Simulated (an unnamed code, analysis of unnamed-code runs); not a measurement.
# H centre (neutral interstitial F) in BaF2: hyperfine coupling against experiment, part 2 of 2

How near does this set-up come to the measured hyperfine coupling? Subject: H centre (neutral interstitial F) in BaF2. Set-up: PBE, 96-site cell, PBE lattice, 420 eV, k: the single point 1/4 1/4 1/4 then 2x2x2 shifted 0.5 0.5 0.5. The model is a cell of 96 host atoms with 1 F put in. The isotropic coupling follows from the spin density at the nucleus, the nuclear g-factor and the total spin. A local or semilocal functional is the cheapest first rung.

unnamed code; PBE, 96-site cell, PBE lattice, 420 eV, k: the single point 1/4 1/4 1/4 then 2x2x2 shifted 0.5 0.5 0.5.

So far: Set-up; Relaxation, charge 0.

## Step 2: Relaxation, charge 0 (continued)

Level of this step: plane-wave PAW DFT, PBE; relaxation of all atoms of a defect supercell (unnamed code).

The steps of the relaxation:

| step | energy less that of the first step (eV) | largest force component (eV/Å) |
| --- | --- | --- |
| 1 | 0.0000 | 0.8411 |
| 2 | -0.1810 | 0.4122 |
| 3 | -0.3947 | 0.0681 |
| 4 | -0.4134 | 0.0460 |
| 5 | -0.4196 | 0.0218 |
| 6 | -0.4206 | 0.0069 |

The run keeps the 6 symmetry operations that it works with, so distortions that break them were not tested.

The atoms that moved most (Å):

| atom | dx | dy | dz | length |
| --- | --- | --- | --- | --- |
| F97 | -0.271 | -0.271 | -0.271 | 0.469 |
| F12 | -0.203 | -0.203 | -0.203 | 0.352 |
| F6 | -0.109 | 0.080 | 0.080 | 0.157 |
| F7 | 0.080 | -0.109 | 0.080 | 0.157 |
| F8 | 0.080 | 0.080 | -0.109 | 0.157 |
| Ba85 | 0.044 | 0.044 | 0.044 | 0.077 |
| F31 | 0.003 | -0.068 | 0.003 | 0.068 |
| F20 | 0.003 | 0.003 | -0.068 | 0.068 |

Neighbours of F97 at the end:

| atom | distance (Å) |
| --- | --- |
| F12 | 2.079 |
| F6 | 2.722 |
| F7 | 2.722 |
| F8 | 2.722 |
| Ba16 | 2.828 |
| Ba50 | 2.828 |
| Ba27 | 2.828 |
| F11 | 3.025 |
| F10 | 3.025 |
| F9 | 3.025 |

Read from the output:

| Property | Result |
| --- | --- |
| free energy | -243122.3226 eV |
| total moment | 1 μB |
| integral of the absolute spin density | 1.101 μB |
| spin contamination | 0.002291 |

The relaxation ends 4.3 meV an atom lower, with a largest force component of 0.0069 eV/Å.

## Step 3: Contact spin densities

The relaxed structure is kept, and the final numbers are taken at the final level and k-points.

This step: plane-wave PAW DFT, PBE; single point of a defect supercell.

point/input.yaml reads:

```yaml
crystal:
  lattice:
    - [12.49198254, 0.0, 0.0]
    - [0.0, 12.49198254, 0.0]
    - [0.0, 0.0, 12.49198254]
  atoms:
    - { symbol: Ba, position: [0.001478851, 0.001478851, 0.001478851] }
    - { symbol: Ba, position: [0.002043748, 0.252066879, 0.252066879] }
[... 3 atom lines left out ...]
    - { symbol: F, position: [0.116297154, 0.381438646, 0.381438646] }
    - { symbol: F, position: [0.381438646, 0.116297154, 0.381438646] }
    - { symbol: F, position: [0.381438646, 0.381438646, 0.116297154] }
[... 3 atom lines left out ...]
    - { symbol: F, position: [0.374916808, 0.374916808, 0.374916808] }
[... 3 atom lines left out ...]
    - { symbol: Ba, position: [0.246269523, 0.246269523, 0.500512059] }
[... 3 atom lines left out ...]
    - { symbol: F, position: [0.37525135, 0.37525135, 0.619558117] }
[... 6 atom lines left out ...]
    - { symbol: Ba, position: [0.246269523, 0.500512059, 0.246269523] }
[... 3 atom lines left out ...]
    - { symbol: F, position: [0.37525135, 0.619558117, 0.37525135] }
[... 18 atom lines left out ...]
    - { symbol: Ba, position: [0.500512059, 0.246269523, 0.246269523] }
[... 3 atom lines left out ...]
    - { symbol: F, position: [0.619558117, 0.37525135, 0.37525135] }
[... 30 atom lines left out ...]
    - { symbol: Ba, position: [0.503553095, 0.503553095, 0.503553095] }
[... 11 atom lines left out ...]
    - { symbol: F, position: [0.27881587, 0.27881587, 0.27881587] }
basis:
  ecutwfc: 420
  xc_grid: 2
hamiltonian:
  xc: pbe
kpoints:
  mp_grid: { grid: [2, 2, 2], shift: [0.5, 0.5, 0.5] }
magnetization:
  spin_polarized: true
  initial_magnetization: 1
  spin_locking: { lock_magnetization: hard }
scf:
  occupations: { method: fermi_dirac, width: 0.01 }
  max_iter: 120
output:
  forces: true
  efg: {}
  eigenvalues: true
checkpoint:
  read: "../relax.run"
```

Command:

```bash
$ dft run input.yaml --threads 8 --pin off --max-ram 14131MiB --backend cpu --events-out ev --progress --plain --runs-dir out
```

Numbers of over 12 decimals in the logs are rounded to 6 here.

The program printed:

```text
[...]
Ba: output.efg is read without spin–orbit coupling, which moves field gradients at and beside such atoms by some per cent and up to a factor of two; PAW files take it under magnetization.noncollinear and magnetization.spin_orbit
[...]
Crystal: 97 atoms, lattice volume = 1949.369 Å³
Basis set: ecut = 420 eV, 38089 PW (Γ), exchange–correlation on 180×180×180 points (8 copies of the dense FFT grid, shifted against one another)
Bands: 485, of which v1, the nominal top of the filled ones, is band 388 counted from 1 (387 counted from 0)
Symmetry: 6 space group operations
[...]
k-points: 2 of 8 (time reversal used)
[...]
Starting moments: Σ|m| = 1 μB on 97 of 97 sites; this step starts from the density that it was given
[...]
iter 1 solved again at ethr=9.93e-9 eV; its pass at ethr=3.10e-3 eV (dr2=7.69e-5 eV) is discarded
[...]
atom  12  F  V_zz =   +17.959384   η = 0.0000   by run symmetry: allowed
[...]
atom  16  Ba V_zz =    -3.593497   η = 0.0129   by run symmetry: allowed
[...]
atom  27  Ba V_zz =    -3.593497   η = 0.0129   by run symmetry: allowed
[...]
atom  31  F  V_zz =    +0.510889   η = 0.0103   by run symmetry: allowed
[...]
atom  50  Ba V_zz =    -3.593497   η = 0.0129   by run symmetry: allowed
[...]
atom  54  F  V_zz =    +0.510889   η = 0.0103   by run symmetry: allowed
[...]
atom  97  F  V_zz =   +27.765518   η = 0.0000   by run symmetry: allowed
[...]
--- Band table (eV) ---
[...]
[... further k-points left out ...]
[key lines of the parts left out:]
SCF converged after 6 iterations
Magnetization: 1.0000 μB (388.0000 up, 387.0000 down)
Free energy (F): -243122.322121 eV
Fermi energy:    3.233241 (↑ 6.545321, ↓ 3.232983) eV
```

The job ended after 54 s (8 threads of AMD EPYC 9B45 (Zen 5), shared host; peak memory 9 GiB).

In the SCF lines HF is the Harris–Foulkes energy and dr2 the Hartree energy of the density residual, in eV; the loop may stop once dr2 is under the threshold and the program's other checks hold. Hψ counts applications of the Hamiltonian.

Numbers from this step:

* free energy: -243122.3221 eV
* total moment: 1.0000 μB
* integral of the absolute spin density: 1.101 μB
* spin contamination: 0.002294

The largest moments in the atoms' spheres: F97 0.51, F12 0.35, F5 0.02, F9 0.02, F11 0.02, F10 0.02 μB.

Contact couplings A = (2/3) μ0 ge μB gN μN ρs / (2S h), for each element's most abundant magnetic isotope:

| atom | isotope | distance from the centre (Å) | contact spin density (e/Å³) | A (MHz) |
| --- | --- | --- | --- | --- |
| F12 | 19F | 0.80 | 0.437 | 272.4 |
| F97 | 19F | 1.28 | 0.338 | 210.8 |
| Ba16 | 137Ba | 2.60 | -0.0858 | -6.4 |
| Ba27 | 137Ba | 2.60 | -0.0858 | -6.4 |
| Ba50 | 137Ba | 2.60 | -0.0858 | -6.4 |
| F9 | 19F | 3.83 | 0.00781 | 4.9 |
| F10 | 19F | 3.83 | 0.00781 | 4.9 |
| F11 | 19F | 3.83 | 0.00781 | 4.9 |
| F89 | 19F | 6.21 | 0.00769 | 4.8 |
| F5 | 19F | 4.57 | 0.00766 | 4.8 |

## Step 4: What came out

```
19F on the interstitial side, contact part : 210.8 MHz
19F on the lattice side, contact part      : 272.4 MHz
integral of the absolute spin density      : 1.10 μB
time of the whole chain                    : 3.2 min on 8 threads
```

**Reading.** 19F on the interstitial side, contact part: computed 210.8 MHz, measured 742.7 MHz; 531.9 MHz (72 %) below the measurement. 19F on the lattice side, contact part: computed 272.4 MHz, measured 689.4 MHz; 417.0 MHz (60 %) below the measurement. Only the isotropic (Fermi contact) part is computed, with core polarisation; no vibrational averaging.

[Logs are printed without paths, hosts, clocks, repeated set-up lines and the standing remarks that a program may print on its own settings, such as how far it seeks lower states.]

[Hosts, paths, dates, database ids (printed as entryN), source tags and the programs' standing remarks are cut or masked in the printed files.]

[For some hosts the program warned that the k-mesh of the response run may be too coarse for force constants and the static dielectric constant; such warnings are not shown here.]
